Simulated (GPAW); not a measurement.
# Near-edge structure at the F K edge of CaMgAsO4F (Tilasite, C2/c), part 2 of 2

What does one-electron theory with a core hole give for the F K edge of CaMgAsO4F (Tilasite, C2/c)?

GPAW 26.7.0; X-ray absorption from dipole matrix elements to empty bands, plane-wave PAW LDA.

So far. Step 2 (The field without a hole): The mesh shows a gap of 4.33 eV, so the hole is first treated in a charged cell, without the excited electron.

## (4) Spectrum with FCH, F atom 7

The holes are 5.6 Å apart. In GPAW the data set carries the hole's charge, so charge=0 means a charged cell and charge=-1 a neutral one. The excited electron is left out and a uniform background balances the charge. After the field has converged, empty bands are computed with the density fixed and the dipole matrix elements are summed.

The absorber has 2 Mg at 1.91 Å and 1 Ca at 2.24 Å (distorted trigonal planar, site symmetry 2).

xas.py reads:

```python
import numpy as np
from ase import Atoms
from ase.parallel import parprint, paropen
from gpaw import GPAW, PW, FermiDirac, Mixer, MixerDif, setup_paths
from gpaw.test import gen
setup_paths.insert(0, '.')
gen('F', name='fch1s', xcname='LDA', corehole=(1, 0, 1), write_xml=True)
from gpaw.mpi import world
world.barrier()

atoms = Atoms('As2Ca2Mg2F2O8',
    cell=[[3.3405, -4.475, 0],
     [3.3405, 4.475, 0],
     [-2.76476701, 0, 6.48177817]],
    scaled_positions=[[0.3205, 0.6795, 0.25],
     [0.6795, 0.3205, 0.75],
     [0.6678, 0.3322, 0.25],
     [0.3322, 0.6678, 0.75],
     [0, 0, 0],
     [0, 0, 0.5],
     [0.9181, 0.0819, 0.25],
     [0.0819, 0.9181, 0.75],
     [0.6716, 0.1014, 0.8795],
     [0.8986, 0.3284, 0.6205],
     [0.3284, 0.8986, 0.1205],
     [0.1014, 0.6716, 0.3795],
     [0.6141, 0.7417, 0.4229],
     [0.2583, 0.3859, 0.0771],
     [0.3859, 0.2583, 0.5771],
     [0.7417, 0.6141, 0.9229]],
    pbc=True)
atoms.calc = calc = GPAW(legacy_gpaw=True, mode=PW(500, force_complex_dtype=True), xc='LDA', setups={6: 'fch1s'},
    kpts={'size': (3, 3, 3), 'gamma': True}, occupations=FermiDirac(0.02),
    charge=0, mixer=Mixer(0.1, 5, 50), maxiter=150,
    convergence={'density': 0.0001, 'eigenstates': 1e-6}, txt='scf.txt')
energy = atoms.get_potential_energy() + calc.get_reference_energy()
ef = calc.get_fermi_level()
out = dict(energy=energy, fermi=ef, forces=atoms.get_forces().tolist())
parprint(f'all-electron energy {energy:.4f} eV, Fermi level {ef:.4f} eV')
ev = np.array([[calc.get_eigenvalues(k, s) for k in range(len(calc.get_ibz_k_points()))] for s in range(calc.get_number_of_spins())])
out['homo'], out['lumo'], out['counts'] = ev[ev < ef].max(), ev[ev > ef].min(), sorted(set((ev < ef).sum((0, 2)).tolist()))
out['filled'] = (ev[:, 0] < ef).sum(1).tolist()

from ase.units import Ha
from gpaw.xas import dipole_matrix_elements
nb = int(calc.get_number_of_electrons() / 2) + 118
top, nb = nb, nb + 8 + nb // 12
nscf = calc.fixed_density(kpts={'size': (4, 4, 3), 'gamma': True}, nbands=nb,
    convergence={'bands': top, 'eigenstates': 5e-3}, maxiter=60, txt='nscf.txt')
cell = atoms.cell.array
ops = [cell.T @ U.T @ np.linalg.inv(cell.T) for U in nscf.wfs.kd.symmetry.op_scc]
filled = [56]  # bands filled in the ground state, by spin
E = np.arange(-6, 34, 0.1)
fwhm = np.interp(E, [4, 25], [0.9, 3.5])
Y, X, zero, highest = 0, 0, 1e9, 1e9
for spin in range(nscf.get_number_of_spins()):
    wfs = nscf.wfs
    mine = wfs.bd.get_slice()  # this rank's bands
    A = dipole_matrix_elements(wfs.setups[6])
    eps = np.zeros((wfs.kd.nibzkpts, nb))
    d = np.zeros((3, A.shape[1], wfs.kd.nibzkpts, nb), complex)
    for kpt in wfs.kpt_u:
        if kpt.s == spin and 6 in kpt.P_ani:
            eps[kpt.k, mine] = kpt.eps_n * Ha
            d[:, :, kpt.k, mine] = (kpt.weight * wfs.nspins / 2) ** 0.5 * np.inner(A, kpt.P_ani[6])
    world.sum(eps)
    world.sum(d)
    T = np.einsum('amkn,bmkn->abkn', d, d.conj()).real
    T = sum(np.einsum('ai,ijkn,bj->abkn', R, T, R) for R in ops) / len(ops)
    empty = np.ones_like(eps, bool) & (np.arange(nb) >= filled[spin])
    zero, highest = min(zero, eps[empty].min()), min(highest, eps[:, top - 1].min())
    lines = [(eps, T, empty)] if spin == 0 else lines + [(eps, T, empty)]
for eps, T, empty in lines:
    f = np.einsum('aakn->akn', T).reshape(3, -1)
    x = eps.ravel() - zero
    w = np.interp(x, E, fwhm) / 2.35482
    g = np.exp(-0.5 * ((E[:, None] - x) / w) ** 2) / (w * (2 * np.pi) ** 0.5)
    Y = Y + (f * empty.ravel()) @ g.T
    X = X + (f * ~empty.ravel()) @ g.T
out.update(E=E.round(2).tolist(), xas=Y.tolist(), xes=X.tolist(), zero=zero, valid=highest - zero, nk=len(eps), nb=nb)
for i in range(0, len(E), 10):
    parprint(f'{E[i]:7.2f}', *(f'{v:10.3e}' for v in Y[:, i]))
import json
with paropen('out.json', 'w') as f:
    json.dump(out, f)
```

Run with:

```bash
$ OMP_NUM_THREADS=1 mpirun -n 4 gpaw python xas.py
```

Numbers of over 12 decimals in the logs are rounded to 6 here.

The log of the run:

```text
Input parameters:
  convergence: {density: 0.0001,
                eigenstates: 1e-06}
  kpts: {gamma: True,
         size: (3, 3, 3)}
  maxiter: 150
  mixer: {backend: pulay,
          beta: 0.1,
          method: separate,
          nmaxold: 5,
          weight: 50}
  mode: {ecut: 500.0,
         force_complex_dtype: True,
         name: pw}
  occupations: {fixmagmom: False,
                name: fermi-dirac,
                width: 0.02}
  setups: {6: fch1s}

Initialize ...

[... PAW data sets ...]

Reference energy: -191544.962628  # eV

Spin-paired calculation

[... convergence settings ...]
Symmetries present (total): 1
  [... symmetry matrices ...]

27 k-points: 3 x 3 x 3 Monkhorst-Pack grid
14 k-points in the irreducible part of the Brillouin zone
       k-points in crystal coordinates                weights
   0:     0.00000000    0.00000000    0.00000000          1/27
   1:     0.00000000    0.00000000    0.33333333          2/27
   2:     0.00000000    0.33333333   -0.33333333          2/27
   3:     0.00000000    0.33333333    0.00000000          2/27
   4:     0.00000000    0.33333333    0.33333333          2/27
   5:     0.33333333   -0.33333333   -0.33333333          2/27
   6:     0.33333333   -0.33333333    0.00000000          2/27
   7:     0.33333333   -0.33333333    0.33333333          2/27
   8:     0.33333333    0.00000000   -0.33333333          2/27
   9:     0.33333333    0.00000000    0.00000000          2/27
          ...
  13:     0.33333333    0.33333333    0.33333333          2/27

Wave functions: Plane wave expansion
  Cutoff energy: 500.000 eV
  Number of coefficients (min, max): 4898, 4939
  Pulay-stress correction: 0.000000 eV/Ang^3 (de/decut=0.000000)
  Using FFTW library
  Wavefunction extrapolation:
    Improved wavefunction reuse through dual PAW basis

Occupation numbers: Fermi-Dirac:
  width: 0.0200  # eV

Eigensolver
   Davidson(niter=2)

Densities:
  Coarse grid: 30*30*40 grid
  Fine grid: 60*60*80 grid
  Total Charge: 1.000000

Density mixing:
  Method: separate
  Backend: pulay
  Linear mixing parameter: 0.1
  old densities: 5
  Width of damping distribution: 1.1
  Damping of long wavelength oscillations: 50

[... Hamiltonian set-up ...]
Number of atoms: 16
Number of atomic orbitals: 74
Number of bands in calculation: 72
Number of valence electrons: 112
Bands to converge: occupied

... initialized

Initializing position-dependent things.

Density initialized from atomic densities
Creating initial wave functions:
  72 bands from LCAO basis set

                  F
                 Oa

           O   As
         Mg   O   O  O
                 O  As
                       O
                  Ca
             Mg  F

Atomic positions and initial magnetic moments

Positions:
   0 As     2.649308    1.606525    1.620445    ( 0.0000,  0.0000,  0.0000)
   1 As     1.266925   -1.606525    4.861334    ( 0.0000,  0.0000,  0.0000)
   2 Ca     2.649308   -1.501810    1.620445    ( 0.0000,  0.0000,  0.0000)
   3 Ca     1.266925    1.501810    4.861334    ( 0.0000,  0.0000,  0.0000)
   4 Mg     0.000000    0.000000    0.000000    ( 0.0000,  0.0000,  0.0000)
   5 Mg    -1.382384    0.000000    3.240889    ( 0.0000,  0.0000,  0.0000)
   6 F      2.649308   -3.741995    1.620445    ( 0.0000,  0.0000,  0.0000)
[...]
13 O      1.938787    0.571010    0.499745    ( 0.0000,  0.0000,  0.0000)
  14 O      0.556403   -0.571010    3.740634    ( 0.0000,  0.0000,  0.0000)
  15 O      1.977446   -0.571010    5.982033    ( 0.0000,  0.0000,  0.0000)

Unit cell:
           periodic     x           y           z      points  spacing
  1. axis:    yes    3.340500   -4.475000    0.000000    30     0.1689
  2. axis:    yes    3.340500    4.475000    0.000000    30     0.1689
  3. axis:    yes   -2.764767    0.000000    6.481778    40     0.1620

  Lengths:   5.584314   5.584314   7.046800
  Angles:  103.573785 103.573785 106.518760

Effective grid spacing dv^(1/3) = 0.1753

iter:   1  -141.774501
iter:   2  -135.600901   -0.71  -0.93
iter:   3  -128.779577   -0.55  -1.04
iter:   4  -128.581423   -1.18  -1.38
iter:   5  -128.399228   -1.78  -1.62
iter:   6  -128.338877   -2.60  -2.12
iter:   7  -128.315409   -2.97  -2.45
iter:   8  -128.314076c  -3.80  -2.72
iter:   9  -128.312919c  -3.88  -2.93
iter:  10  -128.312572c  -5.00  -3.17
iter:  11  -128.312481c  -4.61  -3.43
iter:  12  -128.312496c  -5.03  -3.63
iter:  13  -128.312429c  -5.66  -3.63
iter:  14  -128.312427c  -6.44c -3.91
iter:  15  -128.312423c  -6.86c -3.99
iter:  16  -128.312421c  -7.16c -4.19c

Converged after 16 iterations.

Dipole moment: (0.314235, -0.691527, -0.736699) |e|*Ang

Energy contributions relative to reference atoms: (reference = -191544.962628)

Kinetic:       +112.493752
Potential:     -117.146257
External:        +0.000000
XC:            -123.148288
Entropy (-ST):   -0.000000
Local:           -0.511629
SIC:             +0.000000
--------------------------
Free energy:   -128.312421
Extrapolated:  -128.312421

Showing only first 2 kpts
 Kpt  Band  Eigenvalues  Occupancy
  0    54      2.97371    2.00000
  0    55      3.09674    2.00000
  0    56      7.13340    0.00000
  0    57      8.87975    0.00000

  1    54      2.93296    2.00000
  1    55      3.05330    2.00000
  1    56      7.82951    0.00000
[...]
Fermi level: 3.79078

Gap: 4.037 eV
Transition (v -> c):
  (s=0, k=0, n=55, [0.00, 0.00, 0.00]) -> (s=0, k=0, n=56, [0.00, 0.00, 0.00])
No difference between direct/indirect transitions

Forces in eV/Ang:
  0 As   -0.00000   -0.11433   -0.00000
  1 As   -0.00000    0.04442    0.00000
  2 Ca   -0.00000    2.23779    0.00000
  3 Ca    0.00000    0.11606    0.00000
  4 Mg    1.13181   -1.14862   -2.90667
  5 Mg   -1.13181   -1.14862    2.90667
  6 F     0.00000    0.01305   -0.00000
[...]
13 O    -0.96500   -0.77707   -0.25515
 14 O    -0.61613    0.87445   -0.98032
 15 O     0.61613    0.87445    0.98032
Scalar-relativistic atomic LDA calculation for F (Fluorine, Z=9)
Core hole in 1s state (1s occupation: 1.0)
300 radial gridpoints.
|------------------------------------------------|
|------------------------------------------------|
[... the atom generator's iteration count ...]

Energy contributions:
-------------------------
Kinetic:      +73.074518
XC:            -7.529720
Potential:   -138.883139
-------------------------
Total:        -73.338341

state      eigenvalue         ekin         rmax
-----------------------------------------------
1s^1.0 :   -27.508849    38.870947        0.112
2s^2.0 :    -1.877741     5.094802        0.712
2p^5.0 :    -1.212468     4.802793        0.605
-----------------------------------------------
(units: Bohr and Hartree)

Generating PAW setup
Kinetic energy of the core from tauc = 38.910803
Cutoffs:
rc(s)=1.200
rc(p)=1.200
rc(d)=1.200
rc(vbar)=1.080
rc(comp)=1.200
rc(nct)=1.200

Kinetic energy of the core states: 38.870947
Charge: 1.0
Core electrons: 1.0
Valence electrons: 7.0
Pseudo-core charge: 0.000102
Shape function alpha=6.944
Pseudo-electron charge 5.398325
state    eigenvalue         norm
--------------------------------
2s(2) :    -1.877741     1.039630
*s    :    -0.877741
2p(5) :    -1.212468     0.663793
*p    :    -0.212468
*d    :     0.000000
--------------------------------

Diagonalizing with gridspacing h=0.050

state   all-electron     PAW
-------------------------------
2s:      -1.877741    -1.879888
2p:      -1.212468    -1.215269
*d:                   -0.058611
*f:                   -0.013370
-------------------------------
all-electron energy -191673.2750 eV, Fermi level 3.7908 eV
[...]
31.00  3.231e-05  4.281e-05  2.382e-05
  32.00  3.023e-05  3.783e-05  2.674e-05
  33.00  2.871e-05  3.240e-05  2.896e-05
```

The job ended after 1.9 min (4 MPI ranks of Intel Xeon Platinum 8488C (Sapphire Rapids), shared host; peak memory 0.54 GiB).

The F K spectrum, F atom 7, full core hole (charged cell) (energy from the lowest empty level; intensity scaled to a mean of 1 over the first 20 eV; polarised curves are means over the symmetry-equivalent atoms):

| E (eV) | isotropic | ε ∥ x | ε ∥ y | ε ∥ z |
| --- | --- | --- | --- | --- |
| -2.00 | 0.00 | 0.00 | 0.00 | 0.00 |
| -1.25 | 0.00 | 0.00 | 0.00 | 0.00 |
| -0.50 | 0.00 | 0.00 | 0.00 | 0.00 |
| 0.25 | 0.02 | 0.02 | 0.02 | 0.03 |
| 1.00 | 0.14 | 0.12 | 0.09 | 0.20 |
| 1.75 | 0.37 | 0.40 | 0.18 | 0.52 |
| 2.50 | 0.70 | 1.17 | 0.22 | 0.72 |
| 3.25 | 0.91 | 0.92 | 1.01 | 0.81 |
| 4.00 | 1.10 | 0.79 | 1.68 | 0.83 |
| 4.75 | 1.42 | 0.81 | 2.77 | 0.69 |
| 5.50 | 1.36 | 1.01 | 2.41 | 0.64 |
| 6.25 | 1.62 | 1.38 | 2.60 | 0.87 |
| 7.00 | 2.13 | 2.05 | 2.64 | 1.71 |
| 7.75 | 2.82 | 2.85 | 2.04 | 3.57 |
| 8.50 | 2.63 | 2.66 | 1.05 | 4.19 |
| 9.25 | 1.41 | 1.52 | 0.42 | 2.30 |
| 10.00 | 0.77 | 0.81 | 0.24 | 1.27 |
| 10.75 | 0.72 | 0.68 | 0.31 | 1.17 |
| 11.50 | 0.82 | 0.72 | 0.52 | 1.21 |
| 12.25 | 0.90 | 0.68 | 0.77 | 1.26 |
| 13.00 | 0.91 | 0.58 | 0.93 | 1.21 |
| 13.75 | 0.80 | 0.49 | 0.91 | 1.01 |
| 14.50 | 0.64 | 0.42 | 0.77 | 0.75 |
| 15.25 | 0.53 | 0.41 | 0.61 | 0.56 |
| 16.00 | 0.51 | 0.48 | 0.55 | 0.50 |
| 16.75 | 0.57 | 0.60 | 0.57 | 0.54 |
| 17.50 | 0.64 | 0.69 | 0.62 | 0.60 |
| 18.25 | 0.69 | 0.72 | 0.67 | 0.68 |
| 19.00 | 0.75 | 0.73 | 0.73 | 0.79 |
| 19.75 | 0.83 | 0.75 | 0.81 | 0.95 |
| 20.50 | 0.93 | 0.79 | 0.91 | 1.10 |
| 21.25 | 1.03 | 0.87 | 1.00 | 1.22 |
| 22.00 | 1.11 | 0.98 | 1.07 | 1.29 |
| 22.75 | 1.16 | 1.08 | 1.10 | 1.31 |
| 23.50 | 1.19 | 1.16 | 1.10 | 1.30 |
| 24.25 | 1.18 | 1.19 | 1.10 | 1.25 |
| 25.00 | 1.16 | 1.21 | 1.13 | 1.14 |
| 25.75 | 1.14 | 1.22 | 1.19 | 1.01 |
| 26.50 | 1.12 | 1.23 | 1.25 | 0.88 |
| 27.25 | 1.09 | 1.22 | 1.30 | 0.76 |
| 28.00 | 1.06 | 1.18 | 1.33 | 0.68 |
| 28.75 | 1.04 | 1.13 | 1.36 | 0.64 |
| 29.50 | 1.03 | 1.07 | 1.38 | 0.64 |

Main maxima below 24 eV (height): 4.9 eV (1.43), 8.0 eV (2.93), 12.6 eV (0.92) and 23.7 eV (1.19). A K edge sees empty p states on the absorber.

The hole costs E(hole) − E(ground) = 683.33 eV, and the lowest empty level of the hole cell on the spectrum's mesh lies at 7.13 eV, which puts the zero at 690.46 eV. One term is added: -9.89 eV, since the hole is spin-paired here and a spin-polarised one costs that much less in the free atom (computed apart). The photon energy is then 680.57 eV. The functional and the charged cell's background leave an error in such absolute values: in the free atom LDA prices this hole 4.7 eV below PBE (computed apart), and PBE is itself good to a few eV.

## (5) Excitation energy, F atom 7

With the excited electron kept in the cell the system stays neutral, and the energy difference is an excitation energy by itself. In a small cell that electron takes up a good share of the lowest empty band, or all of one, which shifts the value from the true onset.

Changed against the first core-hole run: core hole to XCH, with the smearing that suits a partly filled band.

scf.py reads:

```python
import numpy as np
from ase import Atoms
from ase.parallel import parprint, paropen
from gpaw import GPAW, PW, FermiDirac, Mixer, MixerDif, setup_paths
from gpaw.test import gen
setup_paths.insert(0, '.')
gen('F', name='fch1s', xcname='LDA', corehole=(1, 0, 1), write_xml=True)
from gpaw.mpi import world
world.barrier()

atoms = Atoms('As2Ca2Mg2F2O8',
    cell=[[3.3405, -4.475, 0],
     [3.3405, 4.475, 0],
     [-2.76476701, 0, 6.48177817]],
    scaled_positions=[[0.3205, 0.6795, 0.25],
     [0.6795, 0.3205, 0.75],
     [0.6678, 0.3322, 0.25],
     [0.3322, 0.6678, 0.75],
     [0, 0, 0],
     [0, 0, 0.5],
     [0.9181, 0.0819, 0.25],
     [0.0819, 0.9181, 0.75],
     [0.6716, 0.1014, 0.8795],
     [0.8986, 0.3284, 0.6205],
     [0.3284, 0.8986, 0.1205],
     [0.1014, 0.6716, 0.3795],
     [0.6141, 0.7417, 0.4229],
     [0.2583, 0.3859, 0.0771],
     [0.3859, 0.2583, 0.5771],
     [0.7417, 0.6141, 0.9229]],
    pbc=True)
atoms.calc = calc = GPAW(legacy_gpaw=True, mode=PW(500, force_complex_dtype=True), xc='LDA', setups={6: 'fch1s'},
    kpts={'size': (3, 3, 3), 'gamma': True}, occupations=FermiDirac(0.04),
    charge=-1, mixer=Mixer(0.1, 5, 50), maxiter=150,
    convergence={'density': 0.0001, 'eigenstates': 1e-6}, txt='scf.txt')
energy = atoms.get_potential_energy() + calc.get_reference_energy()
ef = calc.get_fermi_level()
out = dict(energy=energy, fermi=ef, forces=atoms.get_forces().tolist())
parprint(f'all-electron energy {energy:.4f} eV, Fermi level {ef:.4f} eV')
ev = np.array([[calc.get_eigenvalues(k, s) for k in range(len(calc.get_ibz_k_points()))] for s in range(calc.get_number_of_spins())])
out['homo'], out['lumo'], out['counts'] = ev[ev < ef].max(), ev[ev > ef].min(), sorted(set((ev < ef).sum((0, 2)).tolist()))
out['filled'] = (ev[:, 0] < ef).sum(1).tolist()
import json
with paropen('out.json', 'w') as f:
    json.dump(out, f)
```

Run with:

```bash
$ OMP_NUM_THREADS=1 mpirun -n 4 gpaw python scf.py
```

The log of the run:

```text
Input parameters:
  charge: -1
  convergence: {density: 0.0001,
                eigenstates: 1e-06}
  kpts: {gamma: True,
         size: (3, 3, 3)}
  maxiter: 150
  mixer: {backend: pulay,
          beta: 0.1,
          method: separate,
          nmaxold: 5,
          weight: 50}
  mode: {ecut: 500.0,
         force_complex_dtype: True,
         name: pw}
  occupations: {fixmagmom: False,
[...]
2s(2) :    -1.877741     1.039630
*s    :    -0.877741
2p(5) :    -1.212468     0.663793
*p    :    -0.212468
*d    :     0.000000
--------------------------------

Diagonalizing with gridspacing h=0.050

state   all-electron     PAW
-------------------------------
2s:      -1.877741    -1.879888
2p:      -1.212468    -1.215269
*d:                   -0.058611
*f:                   -0.013370
-------------------------------
all-electron energy -191665.1168 eV, Fermi level 8.7165 eV
[key lines of the parts left out:]
Converged after 14 iterations.
Dipole moment: (0.277392, -0.681018, -0.650324) |e|*Ang
Free energy:   -120.157143
Fermi level: 8.71649
```

The job ended after 32 s (4 MPI ranks; peak memory 0.31 GiB).

The total-energy difference is 691.49 eV. With the free-atom term of -9.89 eV for this edge, the photon energy is 681.60 eV.

## (6) Summary of results

| Item | Value |
| --- | --- |
| absorber and edge | F K, atom 7 of the ground-state input (counted from 1) |
| surroundings | 2 Mg at 1.91 Å and 1 Ca at 2.24 Å (distorted trigonal planar, site symmetry 2) |
| highest intensity below 16 eV | 8.0 eV above the zero, height 2.93 |
| photon energy of the zero, with the added terms | 680.6 eV (raw 690.5 eV; LDA puts this hole about 5 eV below PBE, itself good to a few eV) |

The F K edge of atom 7, with 2 Mg at 1.91 Å and 1 Ca at 2.24 Å (distorted trigonal planar, site symmetry 2), has its highest intensity of the first 16 eV at 8.0 eV above the zero, near 689 eV in photon energy (LDA puts this hole about 5 eV below PBE, itself good to a few eV), 2.9 times the mean level of the first 20 eV (Gaussian full width 0.9 eV up to 4 eV, rising linearly to 3.5 eV at 25 eV). The neutral-cell energy lies +1.0 eV from the charged-cell zero, a gap made of the charged-cell error and of where the added electron settles. At the F K edge of atom 7 polarisation matters most near 8.5 eV, where the curves differ by 3.1 on this scale. The holes are only 5.6 Å apart, so the shape is probably not converged with cell size; no larger cell was run here. The mesh is coarse (0.32 Å⁻¹ between points), so small maxima may be mesh ripples. The structure is a published determination, not relaxed.

[Banner, clock and machine lines of the logs are left out without a mark of their own.]

[Logs are printed without paths, hosts, clocks, repeated set-up lines and the standing remarks that a program may print on its own settings, such as how far it seeks lower states.]

[Hosts, paths, dates, database ids (printed as entryN), source tags and the programs' standing remarks are cut or masked in the printed files.]

[Lists of maxima count a maximum above −3 eV only where it reaches 4 % of the highest in the window and stands out from its surroundings by 2 % of it (1.5 % where it reaches 55 %); shoulders and weaker maxima are passed over, and of the rest the first, up to two pre-edge ones and the few strongest are named.]
